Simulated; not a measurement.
# Meshes and cutoff for the phonons of AgBr (Fm-3m), part 2 of 4

Aim: how dense must the meshes and how high the cutoff be for the phonons of AgBr (Fm-3m)?

DFT PBE, scalar-relativistic, plane waves, PAW; PAW set soft_1.

So far, highest frequency on the path or at a solved wavevector (cm⁻¹): step 3 (the dispersion) 119. The relaxed cell has a = 5.842 Å (conventional setting).

The database entry behind the starting cell differs from later determinations by our own check (about 0.6 % short of the room-temperature cell), so it need not match the best structure at ambient conditions.

## Step 4: Another q mesh, q mesh 2×2×2

The q mesh is changed to 2×2×2, to see how far the force constants must reach.

input.yaml reads:

```yaml
crystal:
  lattice:
    - [0.0, 2.9208040502, 2.9208040502]
    - [2.9208040502, 0.0, 2.9208040502]
    - [2.9208040502, 2.9208040502, 0.0]
  atoms:
    - { symbol: Ag, position: [0.0, 0.0, 0.0] }
    - { symbol: Br, position: [0.5, 0.5, 0.5] }
kpoints:
  mp_grid: { grid: [8, 8, 8] }
hamiltonian:
  xc: pbe
  pseudopotentials: { kind: paw, paw: { folder: soft_1 } }
scf:
  occupations: { method: fixed }
output:
  eigenvalues: true
phonons:
  method: dfpt
  qmesh: [2, 2, 2]
  temperatures: { t_max: 1000, t_step: 50 }
  qpath:
    path:
      - [[0.0, 0.0, 0.0], [0.5, 0.0, 0.5], [0.625, 0.25, 0.625]]
      - [[0.375, 0.375, 0.75], [0.0, 0.0, 0.0], [0.5, 0.5, 0.5], [0.5, 0.25, 0.75], [0.5, 0.0, 0.5]]
    npoints: 10
  non_analytic_term:
    high_frequency_dielectric_tensor: [[5.9216, 0.0, 0.0], [0.0, 5.9216, 0.0], [0.0, 0.0, 5.9216]]
    born_effective_charges:
      - { species: Ag, tensor: [[1.5449, 0.0, 0.0], [0.0, 1.5449, 0.0], [0.0, 0.0, 1.5449]] }
      - { species: Br, tensor: [[-1.5449, 0.0, 0.0], [0.0, -1.5449, 0.0], [0.0, 0.0, -1.5449]] }
    source: "zone-centre run at this cell"
```

Launch:

```
$ dft run input.yaml --threads 4 --pin off --max-ram 10240MiB --backend cpu --events-out ev --progress --plain --runs-dir out
```

Numbers of over 12 decimals in the logs are rounded to 6 here.

The log of the run:

```text
[...]
Crystal: 2 atoms, lattice volume = 49.835 Å³
Basis set: ecut = 420 eV, 941 PW (Γ), exchange–correlation on 60×60×60 points (8 copies of the dense FFT grid, shifted against one another)
Bands: 17, of which v1, the nominal top of the filled ones, is band 13 counted from 1 (12 counted from 0)
Symmetry: 48 space group operations
k-points: 29 of 512
[...]
SCF iter   1: F=—  HF=-10374.829746 eV  |F-HF|=—  |Δ(HF+E_count)|=         —  Δρ=4.35e-2  dr2=1.21e0  ethr=3.10e-3  ⟨swp⟩=4.2  Hψ=1909  notcnv=0  defer=17
[...]
SCF iter  10: F=-10374.440795 eV  HF=-10374.440795 eV  |F-HF|=1.82e-12  |Δ(HF+E_count)|=  1.06e-10  Δρ=8.18e-8  dr2=2.01e-12  ethr=1.00e-12  ⟨swp⟩=6.9  Hψ=2658  notcnv=0
SCF 1 converged in 10 iterations: F = -10374.440795 eV  dr2 = 2.01e-12
[...]
SCF converged after 10 iterations
Free energy (F): -10374.440795 eV
[...]
Internal energy: -10374.440795 eV  (E = F + TS)
E sigma→0 (E₀):  -10374.440795 eV
Fermi energy:    7.321574 eV
[...]
--- Band table (eV; the first three rows and the last of 29) ---
  k-point 0: bands = [... 9 lower, 4.7372, 5.5737, 5.5737, 5.5737, 8.0093, 17.2577, 17.2577, 17.2577]
  k-point 1: bands = [... 9 lower, 4.7748, 5.2247, 5.9949, 5.9949, 8.8190, 15.9370, 16.8591, 16.8591]
  k-point 2: bands = [... 9 lower, 4.8679, 5.1800, 6.6274, 6.6274, 10.1442, 14.4791, 15.5719, 15.5719]
  k-point 28: bands = [... 9 lower, 5.0970, 5.2032, 5.2032, 5.9324, 11.0349, 14.4535, 14.9869, 14.9869]
[...]
ASR residual: 5.101e-5 → 0.000e0 eV/Å²; symmetrization residual: 6.992e-6 eV/Å²
  ASR residual per site (eV/Å²): 5.10e-5 1.97e-5
  Γ frequencies (cm⁻¹): 0.00 0.00 0.00 67.64 67.64 67.64
--- Phonons (arbitrary-q DFPT): 3 irreducible q on the 2×2×2 mesh ---
[...]
interpolated dispersion: 63 rows × 6 modes
[...]
```

Run time: 17 s. Hardware: 4 threads of Arm Neoverse V1, shared host; peak memory 0.59 GiB.

Numbers from this step:

* highest frequency on the path or at a solved wavevector: 119 cm⁻¹
* mean frequency: 64.1 cm⁻¹
* Debye temperature (second moment): 131 K
* logarithmic mean frequency: 56.6 cm⁻¹
* zero-point energy per atom: 11.91 meV
* heat capacity at 300 K: 24.71 J/(mol atoms K)
* vibrational entropy at 300 K: 57.58 J/(mol atoms K)

Frequencies (cm⁻¹) solved at each irreducible wavevector; negative means imaginary. Frequencies by wavevector, by row:

```
q in reciprocal lattice units  star  mode 1  mode 2  mode 3  mode 4  mode 5  mode 6
                        0 0 0     1       0       0       0    67.6    67.6    67.6
                     0 0 -0.5     4    14.2    14.2    54.6    54.6    88.8     119
                  0 -0.5 -0.5     3    30.6    30.6    44.8    91.5    91.5   115.2
```

Interpolated from a 2×2×2 q mesh, rough between the solved points, with the LO-TO term (at Γ the limit along the path; where Γ stands inside the path, tables give the limit on arrival). Phonon branches along the path, in cm⁻¹:

```
    point  branch 1  branch 2  branch 3  branch 4  branch 5  branch 6
        Γ         0         0         0        68        68       115
  halfway        24        24        68        78        78        97
        X        31        31        45        92        92       115
  halfway        30        40        45        88        93       113
        U        28        44        57        78        98       106
jump to K        28        44        57        78        98       106
  halfway        26        27        48        69        80       110
        Γ         0         0         0        68        68       115
  halfway        19        19        59        59        62       118
        L        14        14        55        55        89       119
  halfway        31        38        65        66        85       111
        W        40        40        58        78       101       101
  halfway        34        43        44        86        94       110
        X        31        31        45        92        92       115
```

The phonon branches as a text plot (rows in cm⁻¹):

```
    117 |**          **             *****************          **
    112 |  *      ***  **       ****                 **       *
    107 |   *    *       **  ***                       **   **
    102 |    **            **                            ***
     97 |      **       *** *                              ***
     92 |           ****                                *     ***
     87 |        ***   **    **                 ********     **
     82 |       *        *     **              *            *
     77 |    ***          *  *** *            *          ***
     72 |   *              **     ***        *          *
     67 |***   **          *    *    *****            **
     62 |        *          *       *     ***        *  *
     57 |    **           *  **  ***        *********    ***
     52 |         **     *       *         *                *
     47 |   *       *****      ** **                         * **
     42 |              ******                            ******
     37 |                    **           *          ****  ****
     32 |  *      ******       *    *               * **      ***
     27 |       **      *********        *         * *
     22 |      *                 *           *      *
     17 | * ***                   ** *     ** *** **
     12 |  *                        *   * *      *
      7 | *                          *  **
      2 |*                            **
         Γ           X  U|K            Γ         L        W     X
```

The mean frequency is 64.1 cm⁻¹, -2.0 cm⁻¹ against the base run.

On this path the spectrum ends at 119 cm⁻¹ (between Γ and L). No branch goes imaginary on this path.

## Step 5: Another q mesh, k-mesh 9×9×9, q mesh 3×3×3

The q mesh is changed to 3×3×3, to see how far the force constants must reach; the k mesh is 9×9×9, against 8×8×8 in the base run, so that the q mesh divides it.

Edit input.yaml of step 4 so:

```diff
@@ -9,3 +9,3 @@
 kpoints:
-  mp_grid: { grid: [8, 8, 8] }
+  mp_grid: { grid: [9, 9, 9] }
 hamiltonian:
@@ -19,3 +19,3 @@
   method: dfpt
-  qmesh: [2, 2, 2]
+  qmesh: [3, 3, 3]
   temperatures: { t_max: 1000, t_step: 50 }
```

The log of the run:

```text
[...]
Crystal: 2 atoms, lattice volume = 49.835 Å³
Basis set: ecut = 420 eV, 941 PW (Γ), exchange–correlation on 60×60×60 points (8 copies of the dense FFT grid, shifted against one another)
Bands: 17, of which v1, the nominal top of the filled ones, is band 13 counted from 1 (12 counted from 0)
Symmetry: 48 space group operations
k-points: 35 of 729
[...]
k-point 34: bands = [... 9 lower, 5.0528, 5.2570, 5.3156, 6.0577, 11.0085, 14.1733, 14.8364, 15.4631]
[...]
ASR residual: 5.201e-5 → 0.000e0 eV/Å²; symmetrization residual: 1.084e-5 eV/Å²
  ASR residual per site (eV/Å²): 5.20e-5 1.79e-5
  Γ frequencies (cm⁻¹): 0.00 0.00 0.00 67.65 67.65 67.65
--- Phonons (arbitrary-q DFPT): 4 irreducible q on the 3×3×3 mesh ---
[...]
interpolated dispersion: 63 rows × 6 modes
[...]
[key lines of the parts left out:]
SCF converged after 10 iterations
Free energy (F): -10374.440863 eV
Fermi energy:    7.281730 eV
```

The job ended after 62 s (4 threads; peak memory 0.95 GiB; 4 min of CPU time).

The mean frequency is 65.8 cm⁻¹, -0.3 cm⁻¹ against the base run, whose k mesh differs too.

## Step 6: Another q mesh, k-mesh 12×12×12, q mesh 6×6×6

The q mesh is changed to 6×6×6, to see how far the force constants must reach; the k mesh is 12×12×12, against 8×8×8 in the base run, so that the q mesh divides it.

Edit input.yaml of step 5 so:

```diff
@@ -9,3 +9,3 @@
 kpoints:
-  mp_grid: { grid: [9, 9, 9] }
+  mp_grid: { grid: [12, 12, 12] }
 hamiltonian:
@@ -19,3 +19,3 @@
   method: dfpt
-  qmesh: [3, 3, 3]
+  qmesh: [6, 6, 6]
   temperatures: { t_max: 1000, t_step: 50 }
```

The log of the run:

```text
[...]
Crystal: 2 atoms, lattice volume = 49.835 Å³
Basis set: ecut = 420 eV, 941 PW (Γ), exchange–correlation on 60×60×60 points (8 copies of the dense FFT grid, shifted against one another)
Bands: 17, of which v1, the nominal top of the filled ones, is band 13 counted from 1 (12 counted from 0)
Symmetry: 48 space group operations
k-points: 72 of 1728
[...]
k-point 71: bands = [... 9 lower, 5.0969, 5.2032, 5.2032, 5.9324, 11.0348, 14.4534, 14.9868, 14.9868]
[...]
ASR residual: 4.021e-5 → 0.000e0 eV/Å²; symmetrization residual: 9.174e-6 eV/Å²
  ASR residual per site (eV/Å²): 4.02e-5 1.88e-5
  Γ frequencies (cm⁻¹): 0.00 0.00 0.00 67.65 67.65 67.65
--- Phonons (arbitrary-q DFPT): 16 irreducible q on the 6×6×6 mesh ---
[...]
interpolated dispersion: 63 rows × 6 modes
[...]
[key lines of the parts left out:]
SCF converged after 10 iterations
Free energy (F): -10374.440890 eV
Fermi energy:    7.321474 eV
```

It took 17 min on 4 threads; peak memory 2.8 GiB; 66 min of CPU time.

The mean frequency is 66.1 cm⁻¹, +0.0 cm⁻¹ against the base run, whose k mesh differs too.

## Step 7: Comparing the runs

Times are for 4 threads of Arm Neoverse V1, shared host. The runs compared:

```
no.  q mesh    k-mesh  mean frequency (cm⁻¹)  zero-point energy per atom (meV)  lowest frequency on the path (cm⁻¹)    time  memory (GiB)
  1   2×2×2     8×8×8                   64.1                             11.91                                    0    17 s          0.59
  2   3×3×3     9×9×9                   65.8                             12.23                                    0    62 s          0.95
  3   6×6×6  12×12×12                   66.1                             12.29                                    0  17 min           2.8
```

The phonon density of states has structure finer than the step of the table below, so its rows give means over 2.5 cm⁻¹, whole bins alone (the curve runs from 0.5 to 120 cm⁻¹). Peaks (cm⁻¹: height): 2×2×2, 8×8×8 30.50: 0.120, 52.50: 0.0894, 76.50: 0.0921, 84.50: 0.0927, 108.50: 0.0975; 3×3×3, 9×9×9 38.50: 0.108, 41.50: 0.103, 53.50: 0.122, 77.50: 0.0850, 85.50: 0.0785, 113.50: 0.100; 6×6×6, 12×12×12 38.50: 0.102, 43.50: 0.0843, 54.50: 0.164, 74.50: 0.101, 111.50: 0.118.

The runs together. Phonon density of states against wavenumber; means over each step; values in 1/cm⁻¹/cell:

```
wavenumber (cm⁻¹)  2×2×2, 8×8×8  3×3×3, 9×9×9  6×6×6, 12×12×12
              2.5        1.7e-4        1.9e-4           1.0e-4
              5.0        8.3e-4       0.00103           3.9e-4
              7.5       0.00223       0.00249          0.00128
             10.0       0.00419       0.00461          0.00228
             12.5       0.00697       0.00720          0.00396
             15.0        0.0123        0.0106          0.00664
             17.5        0.0239        0.0148           0.0160
             20.0        0.0434        0.0213           0.0286
             22.5        0.0537        0.0416           0.0409
             25.0        0.0657        0.0583           0.0476
             27.5        0.0905        0.0585           0.0505
             30.0         0.107        0.0623           0.0652
             32.5        0.0836        0.0762           0.0841
             35.0        0.0652        0.0920           0.0903
             37.5        0.0627         0.103           0.0977
             40.0        0.0670        0.0854           0.0733
             42.5        0.0663        0.0845           0.0728
             45.0        0.0564        0.0651           0.0732
             47.5        0.0274        0.0391           0.0580
             50.0        0.0570        0.0177           0.0253
             52.5        0.0832        0.0799           0.0446
             55.0        0.0713         0.105            0.123
             57.5        0.0613        0.0711           0.0722
             60.0        0.0634        0.0626           0.0626
             62.5        0.0608        0.0613           0.0652
             65.0        0.0509        0.0571           0.0598
             67.5        0.0480        0.0500           0.0479
             70.0        0.0571        0.0644           0.0586
             72.5        0.0686        0.0650           0.0821
             75.0        0.0807        0.0700           0.0931
             77.5        0.0727        0.0761           0.0688
             80.0        0.0566        0.0499           0.0671
             82.5        0.0640        0.0514           0.0630
             85.0        0.0770        0.0682           0.0505
             87.5        0.0525        0.0508           0.0424
             90.0        0.0416        0.0369           0.0357
             92.5        0.0398        0.0343           0.0330
             95.0        0.0313        0.0340           0.0311
             97.5        0.0204        0.0300           0.0275
            100.0       0.00740        0.0261           0.0230
            102.5        0.0253        0.0190           0.0146
            105.0        0.0645        0.0152           0.0129
            107.5        0.0911        0.0569           0.0536
            110.0        0.0797        0.0829            0.102
            112.5        0.0611        0.0959            0.102
            115.0        0.0463        0.0761           0.0736
            117.5        0.0249        0.0476           0.0469
```

The runs together, line C_V. The C_V by temperature; values in J/mol-atom/K:

```
temperature (K)  2×2×2, 8×8×8  3×3×3, 9×9×9  6×6×6, 12×12×12
              0             0             0                0
             50          18.6          18.4             18.3
            100          23.0          22.9             22.9
            150          24.0          24.0             24.0
            200          24.4          24.4             24.4
            250          24.6          24.6             24.6
            300          24.7          24.7             24.7
            350          24.8          24.8             24.8
            400          24.8          24.8             24.8
            450          24.8          24.8             24.8
            500          24.9          24.9             24.9
            550          24.9          24.9             24.9
            600          24.9          24.9             24.9
            650          24.9          24.9             24.9
            700          24.9          24.9             24.9
            750          24.9          24.9             24.9
            800          24.9          24.9             24.9
            850          24.9          24.9             24.9
            900          24.9          24.9             24.9
            950          24.9          24.9             24.9
           1000          24.9          24.9             24.9
```

(Part 2 of 4 ends here.)

[Logs are printed without paths, hosts, clocks, repeated set-up lines and the standing remarks that a program may print on its own settings, such as how far it seeks lower states.]

[Hosts, paths, dates, database ids (printed as entryN), source tags and the programs' standing remarks are cut or masked in the printed files.]
